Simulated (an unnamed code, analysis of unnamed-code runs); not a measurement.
# monolayer YCl3 with Re_Y, part 2 of 2

Question: what does Re_Y cost in monolayer YCl3, which spin state does it take, and where do its states lie against the vacuum level? Model: a cell of 32 host atoms with 1 Y taken out and 1 Re put in, with vacuum above and below.

unnamed code; plane-wave PAW DFT, PBE; supercells relaxed in a periodic cell with vacuum, the primitive cell and the final single points with the Coulomb interaction cut along the normal.

So far. Step 4 (Band edges against the vacuum level): The band edges were searched for over the zone, on the density of this mesh. The valence top lies 8.39 eV and the conduction bottom 3.27 eV below the vacuum level: a gap of 5.12 eV. Step 5 (Relaxing the neutral defect): With the common shift of the atoms taken out, the largest displacement is 0.32 Å, and the sheet with its defect is 0.03 Å thicker than the perfect one.

## 6. Energies and states on the vacuum scale

Single points with the cut-off give energies without the images along the normal, and levels against the vacuum; the images in the plane remain.

The cell differs from the one that the last finished run ended in (c 17.000 → 33.000 Å).

The input, q0_M2.point.pbe/input.yaml:

```yaml
crystal:
  lattice:
    - [13.95851183, -0.01678431, 0.0]
    - [-6.95366942, 12.10317379, 0.0]
    - [0.0, 0.0, 33.0]
  atoms:
    - { symbol: "Y", position: [0.3613104, 0.0335203, 0.49939322] }
    - { symbol: "Y", position: [0.02183507, 0.35544636, 0.49974436] }
    - { symbol: Cl, position: [-0.00271016, -0.00444248, 0.54518777] }
    - { symbol: Cl, position: [0.18884659, 0.37472041, 0.54538571] }
    - { symbol: Cl, position: [0.3801413, 0.20678602, 0.54226104] }
    - { symbol: Cl, position: [0.3798498, 0.35809779, 0.45719818] }
    - { symbol: Cl, position: [-0.00302674, 0.18730016, 0.45414158] }
    - { symbol: Cl, position: [0.18891448, -0.0013597, 0.45408124] }
    - { symbol: "Y", position: [0.36144389, 0.51210574, 0.50008528] }
    - { symbol: "Y", position: [0.0218088, 0.85162573, 0.49986464] }
    - { symbol: Cl, position: [-0.01348638, 0.49215699, 0.54569765] }
    - { symbol: Cl, position: [0.19356109, 0.8858828, 0.5453067] }
    - { symbol: Cl, position: [0.37918063, 0.67964134, 0.54530608] }
    - { symbol: Cl, position: [0.37907972, 0.88401451, 0.45421926] }
    - { symbol: Cl, position: [-0.01391409, 0.6793524, 0.45404945] }
    - { symbol: Cl, position: [0.19346481, 0.49329642, 0.45443584] }
    - { symbol: "Y", position: [0.8531361, 0.01933358, 0.49963814] }
    - { symbol: Re, position: [0.51682372, 0.35133821, 0.49991282] }
    - { symbol: Cl, position: [0.49771745, -0.00117069, 0.54529592] }
    - { symbol: Cl, position: [0.66436147, 0.35758829, 0.54091297] }
    - { symbol: Cl, position: [0.8773501, 0.18728302, 0.54512779] }
    - { symbol: Cl, position: [0.8746946, 0.37635955, 0.4540887] }
    - { symbol: Cl, position: [0.50947092, 0.20580091, 0.45671773] }
    - { symbol: Cl, position: [0.68503976, -0.00533053, 0.45416309] }
    - { symbol: "Y", position: [0.8400003, 0.51267374, 0.49998961] }
    - { symbol: "Y", position: [0.51719899, 0.85069777, 0.49978851] }
    - { symbol: Cl, position: [0.50907224, 0.48856399, 0.54341666] }
    - { symbol: Cl, position: [0.68568456, 0.87548605, 0.54524602] }
    - { symbol: Cl, position: [0.8748965, 0.68409491, 0.54568284] }
    - { symbol: Cl, position: [0.87770278, 0.87554328, 0.45427796] }
    - { symbol: Cl, position: [0.498061, 0.68326937, 0.4542928] }
    - { symbol: Cl, position: [0.6638725, 0.49231679, 0.45893415] }
  periodic: [true, true, false]
basis:
  ecutwfc: 420
  xc_grid: 2
hamiltonian:
  xc: pbe
kpoints:
  mp_grid: { grid: [1, 1, 1] }
magnetization:
  spin_polarized: true
  initial_magnetization: 2
  spin_locking: { lock_magnetization: hard }
scf:
  occupations: { method: fermi_dirac, width: 0.01 }
  max_iter: 60
output:
  forces: true
  eigenvalues: true
  eigenstates: { localisation: true }
  populations: true
  band_densities: [{ bands: [v1, v1] }, { bands: [c1, c1] }]
  write_density: true
  write_potential: true
  volumetric_format: npy
checkpoint:
  write: "../q0_M2.point.pbe.run"
  compress: false
  write_wavefunctions: false
  write_every: 100000
```

Command:

```sh
$ dft run input.yaml --threads 4 --pin off --max-ram 9420MiB --backend cpu --events-out ev --progress --plain --runs-dir out
```

The job ended after 2.5 min (4 threads of Arm Neoverse V1, shared host; peak memory 6.1 GiB; 9.7 min of CPU time).

With the cut-off the largest force on the relaxed structure is 0.020 eV/Å, so the structure stays at rest.

States next to the filling edge at the first k-point, on the run's own zero (eigenstates.tsv). The participation number counts the atoms that a state is spread over, of 32; bands count from 0.

| spin | band | energy (eV) | occupation | participation | largest share on | share |
| --- | --- | --- | --- | --- | --- | --- |
| down | 123 | -8.356 | 1.00 | 16.1 | Cl28 | 0.12 |
| down | 124 | -8.356 | 1.00 | 15.7 | Cl6 | 0.12 |
| down | 125 | -8.355 | 1.00 | 17.9 | Cl22 | 0.10 |
| down | 126 | -8.317 | 1.00 | 5.9 | Cl27 | 0.33 |
| down | 127 | -8.305 | 1.00 | 5.4 | Cl23 | 0.34 |
| down | 128 | -4.965 | 1.00 | 2.1 | Re18 | 0.69 |
| down | 129 | -4.680 | 0.00 | 2.0 | Re18 | 0.70 |
| down | 130 | -4.679 | 0.00 | 2.0 | Re18 | 0.69 |
| down | 131 | -3.218 | 0.00 | 15.1 | Y10 | 0.12 |
| down | 132 | -3.208 | 0.00 | 12.5 | Y25 | 0.20 |
| down | 133 | -3.167 | 0.00 | 13.1 | Y17 | 0.17 |
| up | 125 | -8.360 | 1.00 | 16.9 | Cl22 | 0.11 |
| up | 126 | -8.352 | 1.00 | 12.4 | Cl27 | 0.21 |
| up | 127 | -8.329 | 1.00 | 8.2 | Cl23 | 0.26 |
| up | 128 | -6.120 | 1.00 | 2.2 | Re18 | 0.66 |
| up | 129 | -6.119 | 1.00 | 2.2 | Re18 | 0.66 |
| up | 130 | -5.496 | 1.00 | 2.1 | Re18 | 0.69 |
| up | 131 | -3.399 | 0.00 | 6.2 | Re18 | 0.35 |
| up | 132 | -3.387 | 0.00 | 6.6 | Re18 | 0.32 |
| up | 133 | -3.175 | 0.00 | 13.7 | Y17 | 0.15 |
| up | 134 | -3.157 | 0.00 | 9.4 | Y26 | 0.26 |
| up | 135 | -3.151 | 0.00 | 10.1 | Y2 | 0.19 |

Under PBE at the zone centre alone, the highest filled state is spin down, spread over 2 of 32 atoms, and the lowest empty one, 0.28 eV above it, is spin down, spread over 2 of 32 atoms.

Valence electrons by atom (Löwdin), nearest atoms first, with the excess over far atoms of the same element, which can also hold differences between inequivalent host sites (the log counts sites from 0):

| atom | distance from the centre (Å) | electrons | excess |
| --- | --- | --- | --- |
| Re18 | 0.03 | 14.183 | - |
| Cl20 | 2.41 | 7.258 | -0.054 |
| Cl32 | 2.41 | 7.256 | -0.055 |
| Cl5 | 2.43 | 7.248 | -0.063 |
| Cl6 | 2.44 | 7.248 | -0.064 |
| Cl27 | 2.44 | 7.257 | -0.055 |
| Cl23 | 2.44 | 7.259 | -0.053 |
| Y9 | 3.84 | 9.954 | -0.006 |

The largest moments in the atoms' spheres: Re18 1.24, Cl5 0.03, Cl6 0.03, Cl32 0.03, Cl20 0.03, Cl27 0.02 μB.

Spin density in the ca plane at fractional y = 0.352, through the centre, with atoms of Y and Cl and Re within 0.45 Å of it.

Values in e/Å³, 13 rows by 16 columns, each cell a mean:
```
0.00 0.00 0.00 0.00 0.00 0.00 0.00 0.00 0.00 0.00 0.00 0.00 0.00 0.00 0.00 0.00
0.00 0.00 0.00 0.00 0.00 0.00 0.00 0.00 0.00 0.00 0.00 0.00 0.00 0.00 0.00 0.00
0.00 0.00 0.00 0.00 0.00 0.00 0.00 0.00 0.00 0.00 0.00 0.00 0.00 0.00 0.00 0.00
0.00 0.00 0.00 0.00 0.00 0.00 0.00 0.00 0.00 0.00 0.00 0.00 0.00 0.00 0.00 0.00
0.00 0.00 0.00 0.00 0.00 0.00 0.00 0.01 0.01 0.00 0.01 0.00 0.00 0.00 0.00 0.00
0.00 0.00 0.00 0.00 0.00 0.00 0.00 0.21 0.19 0.02 0.00 0.00 0.00 0.00 0.00 0.00
0.00 0.00 0.00 0.00 0.00 0.00 0.01 0.12 0.34 0.03 0.00 0.00 0.00 0.00 0.00 0.00
0.00 0.00 0.00 0.00 0.00 0.00 0.00 0.00 0.09 0.01 0.00 0.00 0.00 0.00 0.00 0.00
0.00 0.00 0.00 0.00 0.00 0.00 0.00 0.01 0.00 0.00 0.00 0.00 0.00 0.00 0.00 0.00
0.00 0.00 0.00 0.00 0.00 0.00 0.00 0.00 0.00 0.00 0.00 0.00 0.00 0.00 0.00 0.00
0.00 0.00 0.00 0.00 0.00 0.00 0.00 0.00 0.00 0.00 0.00 0.00 0.00 0.00 0.00 0.00
0.00 0.00 0.00 0.00 0.00 0.00 0.00 0.00 0.00 0.00 0.00 0.00 0.00 0.00 0.00 0.00
0.00 0.00 0.00 0.00 0.00 0.00 0.00 0.00 0.00 0.00 0.00 0.00 0.00 0.00 0.00 0.00
```
Columns run along c (16.0 Å, from fractional 0.26 to 0.74 of the cell), rows up along a (14.0 Å). Atoms in or near the plane, at fractional coordinates: Y at (0.50, 0.02), Cl at (0.55, 0.19), Cl at (0.46, 0.38), Re at (0.50, 0.52), Cl at (0.54, 0.66), Cl at (0.45, 0.87).

Electrostatic potential energy in the ca plane at fractional y = 0.352, through the centre, with atoms of Y and Cl and Re within 0.45 Å of it. With pseudopotentials it is smooth inside the atoms' cores, unlike the true potential.

Ten even steps from '0' (-46 eV) to '9' (0 eV), each cell a mean:
```
99999999999999999987511147899999999999999999
99999999999999999777877788999999999999999999
99999999999999995102689999999999999999999999
99999999999999985001699999999999999999999999
99999999999999998657899999999999999999999999
99999999999999999999999999999999999999999999
99999999999999999999999986578999999999999999
99999999999999999999999830006999999999999999
99999999999999999999999830016999999999999999
99999999999999999999876676679999999999999999
99999999999999999998400037999999999999999999
99999999999999999997100016999999999999999999
99999999999999999987410148999999999999999999
99999999999999998544677789999999999999999999
99999999999999995000389999999999999999999999
99999999999999996101589999999999999999999999
99999999999999999877899999999999999999999999
99999999999999999999999999999999999999999999
99999999999999999999999985347999999999999999
99999999999999999999999850004899999999999999
99999999999999999999988874236999999999999999
99999999999999999998765678889999999999999999
99999999999999999987300037899999999999999999
99999999999999999986100016899999999999999999
```
Columns run along c (16.0 Å, from fractional 0.26 to 0.74 of the cell; values clipped at the 3rd and 97th percentile), rows up along a (14.0 Å). Atoms in or near the plane, at fractional coordinates: Y at (0.50, 0.02), Cl at (0.55, 0.19), Cl at (0.46, 0.38), Re at (0.50, 0.52), Cl at (0.54, 0.66), Cl at (0.45, 0.87).

Valence density in the ca plane at fractional y = 0.352, through the centre, with atoms of Y and Cl and Re within 0.45 Å of it. It is the smooth field of the valence electrons, not physical close to the nuclei.

Ten steps, logarithmic in the rise over the least value, from '0' (0.0 e/Å³) to '9' (6.7 e/Å³), each cell a mean:
```
00000000000000001123567652110000000000000000
00000000000000013454433211110000000000000000
00000000000000135666531101100000000000000000
00000000000000136666531000000000000000000000
00000000000000124555321000000000000000000000
00000000000000001222110112211000000000000000
00000000000000000000001345553100000000000000
00000000000000000000012466565310000000000000
00000000000000000011112466665310000000000000
00000000000000000112344455543100000000000000
00000000000000000124689864321000000000000000
00000000000000000124799985210000000000000000
00000000000000001234578763210000000000000000
00000000000000024566544322110000000000000000
00000000000000135656642111100000000000000000
00000000000000135666642100000000000000000000
00000000000000012444321000000000000000000000
00000000000000000111100123332100000000000000
00000000000000000000001246665310000000000000
00000000000000000000001356666410000000000000
00000000000000000011111356665310000000000000
00000000000000000111234434432100000000000000
00000000000000000013578763110000000000000000
00000000000000000013688873100000000000000000
```
Columns run along c (16.0 Å, from fractional 0.26 to 0.74 of the cell), rows up along a (14.0 Å). Atoms in or near the plane, at fractional coordinates: Y at (0.50, 0.02), Cl at (0.55, 0.19), Cl at (0.46, 0.38), Re at (0.50, 0.52), Cl at (0.54, 0.66), Cl at (0.45, 0.87).

Formation energy from total energies, with Y (hcp) and Re (hcp) as references:

| total moment (μB) | formation energy (eV) |
| --- | --- |
| 2 | 8.25 |

At the limits that the elements set: -1.17 eV (Cl-rich) and 8.25 eV (Y-rich); other compounds of these elements are not counted.

Levels in the gap that spread over about a quarter of the atoms at most (wider ones, and those within about 0.1 eV of an edge, are left out):

| spin | occupation | above the perfect sheet's valence top (eV) | atoms it spreads over |
| --- | --- | --- | --- |
| down | 1.00 | 3.42 | 2.1 |
| down | 0.00 | 3.71 | 2.0 |
| down | 0.00 | 3.71 | 2.0 |
| up | 1.00 | 2.27 | 2.2 |
| up | 1.00 | 2.27 | 2.2 |
| up | 1.00 | 2.89 | 2.1 |
| up | 0.00 | 4.99 | 6.2 |
| up | 0.00 | 5.00 | 6.6 |

## 7. Summary of results

| Property | Result |
| --- | --- |
| valence top of the perfect sheet below vacuum | 8.39 eV |
| gap of the perfect sheet (PBE) | 5.12 eV |
| largest displacement, common shift taken out | 0.32 Å |
| atoms nearest to the centre | Re 0.03, Cl 2.41, Cl 2.41, Cl 2.43, Cl 2.44, Cl 2.44, Cl 2.44 Å |
| formation energy, elements as references (PBE) | 8.25 eV |
| moment of the lowest state among those obtained | 2 μB |
| levels over 0.1 eV inside the gap, on about a quarter of the atoms or fewer | 8 |

What this shows: Under PBE the neutral defect costs 8.25 eV against the perfect sheet and the elements' reference phases, with the moment held at 2 μB, the only one obtained. No energy on this scale was obtained at 0 μB, so a lower state may exist and the spin state is open. 8 localised Kohn–Sham levels lie inside the gap, counting those on about a quarter of the atoms or fewer and clear of the band edges; the highest filled one is 3.42 eV above the valence top; the lowest empty one is 1.41 eV below the conduction bottom. Not obtained: single point, charge 0, PBE at 0 μB (not converged), single point, charge 0, PBE0 at 0 μB (time limit) and single point, charge 0, PBE0 at 2 μB (time limit). What this leaves open: the images lie 14.0 Å apart in the plane; semilocal functionals make the gap too small and spread bound carriers; Kohn–Sham levels are not transition levels, and excitons, strong in sheets, are left out; spin–orbit coupling, which matters for the heavy atoms here, is left out; a free-standing sheet, no substrate.

[Logs are printed without paths, hosts, clocks, repeated set-up lines and the standing remarks that a program may print on its own settings, such as how far it seeks lower states.]

[Hosts, paths, dates, database ids (printed as entryN), source tags and the programs' standing remarks are cut or masked in the printed files.]

[Maps of the electrostatic potential energy from the unnamed code leave out the sawtooth potential of an applied field or a dipole correction, so their vacuum need not be flat.]
